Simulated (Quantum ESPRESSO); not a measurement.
## PrBPt3: parallel moments in the primitive cell

Aim: the moments that PrBPt3 holds when they start parallel.

Calculated with Quantum ESPRESSO 7.5; PBE with U = 6 eV on Pr f (atomic projectors); plane waves with SSSP 1.3 efficiency PBE potentials, no spin-orbit coupling.

This is a report of a sequence of runs, with most program output left out.

### 1. Starting point

It takes space group P4mm (No. 99, tetragonal). Conventional cell: a = 3.995 Å, b = 3.995 Å, c = 5.061 Å, α = 90.00°, β = 90.00°, γ = 90.00°. Nearest to Pr lie 12 Pt at 2.88 to 3.22 Å and 4 B at 3.29 Å. Nearest to B lie 6 Pt at 2.17 to 2.82 Å and 4 Pr at 3.29 Å. Pt has 2 B at 2.17 Å nearest. Pt has 2 B at 2.24 to 2.82 Å and 4 Pt at 2.82 Å and 4 Pr at 2.88 Å nearest. Farther neighbours are not listed.

Coordinates:

```cif
data_structure
_symmetry_space_group_name_H-M 'P4mm'
_symmetry_Int_Tables_number 99
_cell_length_a 3.9950
_cell_length_b 3.9950
_cell_length_c 5.0610
_cell_angle_alpha 90.000
_cell_angle_beta 90.000
_cell_angle_gamma 90.000
_cell_volume 80.77
loop_
_atom_site_label
_atom_site_type_symbol
_atom_site_symmetry_multiplicity
_atom_site_Wyckoff_symbol
_atom_site_fract_x
_atom_site_fract_y
_atom_site_fract_z
_atom_site_occupancy
Pr1 Pr 1 a 0.00000 0.00000 0.00000 1
B1 B 1 b 0.50000 0.50000 0.66500 1
Pt1 Pt 2 c 0.00000 0.50000 0.50000 1
Pt2 Pt 1 b 0.50000 0.50000 0.10760 1
```

The cell comes from the Crystallography Open Database.

### 2. Run 1, typed as ferro +

The signs are those of the starting moments on the seeded atoms, the atoms that are given a moment.

pw.in

```
&CONTROL
  calculation = 'scf'
  prefix = 'pwscf'
  outdir = './tmp'
  pseudo_dir = './pseudo'
  disk_io = 'nowf'
/
&SYSTEM
  ibrav = 0
  celldm(1) = 8
  nat = 5
  ntyp = 3
  ecutwfc = 50
  ecutrho = 400
  nbnd = 43
  occupations = 'smearing'
  smearing = 'fd'
  degauss = 0.00734986
  nspin = 2
  starting_magnetization(1) = 0.1538
  starting_magnetization(2) = 0
  starting_magnetization(3) = 0
/
&ELECTRONS
  conv_thr = 1d-08
  electron_maxstep = 150
  mixing_beta = 0.3
/
ATOMIC_SPECIES
Pr    140.9077 Pr.paw.z_13.atompaw.wentzcovitch.v1.2.upf
B      10.8100 b_pbe_v1.4.uspp.F.UPF
Pt    195.0840 pt_pbe_v1.4.uspp.F.UPF
CELL_PARAMETERS alat
   0.9436819834850    0.0000000000000    0.0000000000000
   0.0000000000000    0.9436819834850    0.0000000000000
   0.0000000000000    0.0000000000000    1.1954879895914
ATOMIC_POSITIONS crystal
Pr      0.0000000000    0.0000000000    0.0000000000
B       0.5000000000    0.5000000000    0.6650000000
Pt      0.0000000000    0.5000000000    0.5000000000
Pt      0.5000000000    0.0000000000    0.5000000000
Pt      0.5000000000    0.5000000000    0.1076000000
K_POINTS automatic
8 8 8 0 0 0
HUBBARD {atomic}
U Pr-4f 6.0000
```

Launch:

```sh
$ OMP_NUM_THREADS=1 mpirun -n 4 pw.x -nk 4 -in pw.in > pw.out
```

Wall time 4.3 min (4 MPI ranks of Arm Neoverse V1, shared host); peak memory 1.4 GiB; 17 min of CPU time.

Spin moment in the atom's sphere by atom:

| atom | spin moment in the atom's sphere (μB) |
| --- | --- |
| Pr1 | 1.96 |
| B2 | -0.01 |
| Pt3 | -0.01 |
| Pt4 | -0.01 |
| Pt5 | -0.02 |

Numbers from this step:

- smearing term TS: 0.02621 eV
- magnetization: 2.004 μB
- absolute magnetization: 2.111 μB
- final state: ferromagnetic

### 3. Start 2: no spin polarisation

Edit pw.in of step 2 so:

```diff
@@ -14,3 +14,3 @@
   ecutrho = 400
-  nbnd = 43
+  nbnd = 42
   occupations = 'smearing'
@@ -18,6 +18,2 @@
   degauss = 0.00734986
-  nspin = 2
-  starting_magnetization(1) = 0.1538
-  starting_magnetization(2) = 0
-  starting_magnetization(3) = 0
 /
```

Wall time 2 min (4 MPI ranks); peak memory 0.99 GiB.

Numbers from this step:

| Item | Value |
| --- | --- |
| smearing term TS | 0.2402 eV |
| final state | non-magnetic (no spin polarisation) |

### 4. The states side by side

An order is kept where moments of 0.15 μB or more survive with the typed signs; meshes match where a doubled cell samples the same k points as the first cell.

Orders:

| start | final state | typed order kept | energy over the lowest (meV a seeded atom) | largest site moment (μB) | net moment (μB a cell of the first run) | mesh matched | CPU time (s) |
| --- | --- | --- | --- | --- | --- | --- | --- |
| ferro + | ferromagnetic | yes | 0 | 1.965 | 2.004 | yes | 1036 |
| no spin polarisation | non-magnetic | - | 3394 | 0 | 0 | yes | 467.7 |

### 5. The lowest state again, with its states saved

Edit pw.in of step 3 so:

```diff
@@ -5,3 +5,3 @@
   pseudo_dir = './pseudo'
-  disk_io = 'nowf'
+  disk_io = 'low'
 /
@@ -14,3 +14,3 @@
   ecutrho = 400
-  nbnd = 42
+  nbnd = 47
   occupations = 'smearing'
@@ -18,2 +18,6 @@
   degauss = 0.00734986
+  nspin = 2
+  starting_magnetization(1) = 0.1538
+  starting_magnetization(2) = 0
+  starting_magnetization(3) = 0
 /
```

Run time: 4.7 min. Hardware: 4 MPI ranks; peak memory 1.5 GiB.

This step gave:

| Property | Result |
| --- | --- |
| smearing term TS | 0.02622 eV |
| magnetization | 2.004 μB |
| absolute magnetization | 2.111 μB |
| final state | ferromagnetic |
| largest moment | 1.965 μB |

### 6. Projections on atomic orbitals

projwfc.x projects the saved states on orthogonalised atomic orbitals of the pseudopotential files.

It took 6.5 s on 4 MPI ranks; peak memory 0.43 GiB; 27 s of CPU time.

| atom | moment in the sphere (μB) | Löwdin moment (μB) | Löwdin charge (e) |
| --- | --- | --- | --- |
| Pr1 | 1.965 | 2.047 | 13.101 |
| B2 | -0.006 | -0.012 | 2.868 |
| Pt3 | -0.009 | -0.007 | 15.960 |
| Pt4 | -0.009 | -0.007 | 15.960 |
| Pt5 | -0.016 | -0.017 | 16.077 |

### 7. Occupations of the corrected shells in the lowest state

Occupations of the Hubbard shells:

| block | type | shell | spin | electrons | occupation numbers |
| --- | --- | --- | --- | --- | --- |
| 1 | Pr | 4f | up | 2.052 | 0.010 0.012 0.012 0.012 0.012 0.997 0.997 |
| 1 | Pr | 4f | down | 0.0834 | 0.009 0.009 0.009 0.009 0.011 0.017 0.017 |

### 8. Outcome

| Quantity | Value |
| --- | --- |
| state found | ferromagnetic (from ferro +) |
| largest site moment | 1.96 μB |
| state without moments (under the same U) | 3394 meV a seeded atom higher |

**Reading.** Under a U the spinless run pays the Hubbard penalty of a partly filled shell, so its energy overstates what forming the moments gains. The largest moment reads 1.96 μB in the sphere and 2.05 μB by Löwdin projection; a site moment hangs on how space is shared out. No opposed start was run, so this says nothing of the order that the crystal takes. Open 4f shells have many stationary orbital fillings, so the state need not be the lowest, and spin-only moments miss the orbital part. Energies are free energies at an electronic temperature of 1160 K, which lowers moments and differences where the moments are itinerant. In another run degenerate orbitals of a corrected shell are partly filled, so under the U its energy may be too high.

[Logs and program files are shortened in this print: banners, set-up blocks, solver, clock and traceback lines can be left out without a mark of their own.]

[Logs are printed without paths, hosts, clocks, repeated set-up lines and the standing remarks that a program may print on its own settings, such as how far it seeks lower states.]

[Hosts, paths, dates, database ids (printed as entryN), source tags and the programs' standing remarks are cut or masked in the printed files.]

[Where a cell is said to come from a database of computed structures, the database is the Materials Project.]
